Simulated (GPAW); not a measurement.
Entries from a set of simulations; values are calculated unless marked as measured.

### Quasiparticle gap of CdI2 (P-3m1) in GPAW

Symmetry: P-3m1, No. 164, trigonal system. The conventional cell has a = 4.244 Å, b = 4.244 Å, c = 6.859 Å, α = 90.00°, β = 90.00°, γ = 120.00°. Cd has 6 I at 2.99 Å nearest. Nearest to I lie 3 Cd at 2.99 Å. Farther neighbours and most contacts between anions are not listed.

```
Cd I
1.0
     4.24400    0.00000    0.00000
    -2.12200    3.67541    0.00000
     0.00000    0.00000    6.85900
Cd I
1 2
Cartesian
  0.0000 0.0000 0.0000
  0.0000 2.4503 1.7093
  2.1220 1.2251 5.1497
```

| Item | Value |
| --- | --- |
| method | DFT, PBE, plane waves, PAW (and 1 further level or step) |
| program | GPAW 26.7.0 |
| settings of one run | cutoff 450 eV, GPAW PAW setups 1.2.1 data release, 3×3×2 k-mesh, nbands 137 |
| cost | 4 runs, 73 s in all on 4 MPI ranks of Arm Neoverse V1, shared host (the runs of this entry) |
| notes | The cell and positions come from the Crystallography Open Database and are kept as given unless a step says otherwise. Limits: no spin-orbit coupling. Only 2 of the mesh’s irreducible points were corrected, so a valley elsewhere could overtake. Bands and cutoff are finite, so the gap is not at the basis limit. The miss can reach some tenths of an eV and take either sign; the mesh is an error of its own. The 3×3×2 mesh is coarse for this cell, which bears on the long-range parts of exchange and screening. |
| PBE gap | 2.40 eV, indirect |
| G0W0 gap on the mesh | 3.74 eV |
| G0W0 gap over the zone (rigid shift) | 3.64 eV |
| GW settings | 3×3×2 mesh, 127 bands, screening to 65 eV, Godby-Needs plasmon pole |
| known limits | not at the basis limit; no spin-orbit coupling; coarse k mesh |

G0W0 moves the gap on the mesh from 2.50 eV to 3.74 eV (+1.24 eV), with Z of 0.80 and 0.82 at the edges. The mesh misses the band edges by 0.10 eV in all; a rigid shift gives 3.64 eV for the zone.

[Paths, hosts, dates, memory and timing lines, banners, echoed tables and standing remarks are left out of the program output.]

[Logs are printed without paths, hosts, clocks, repeated set-up lines and the standing remarks that a program may print on its own settings, such as how far it seeks lower states.]

[Runs of the session that timed out or met a known fault of the program may be left out.]

[Hosts, paths, dates, database ids (printed as entryN), source tags and the programs' standing remarks are cut or masked in the printed files.]
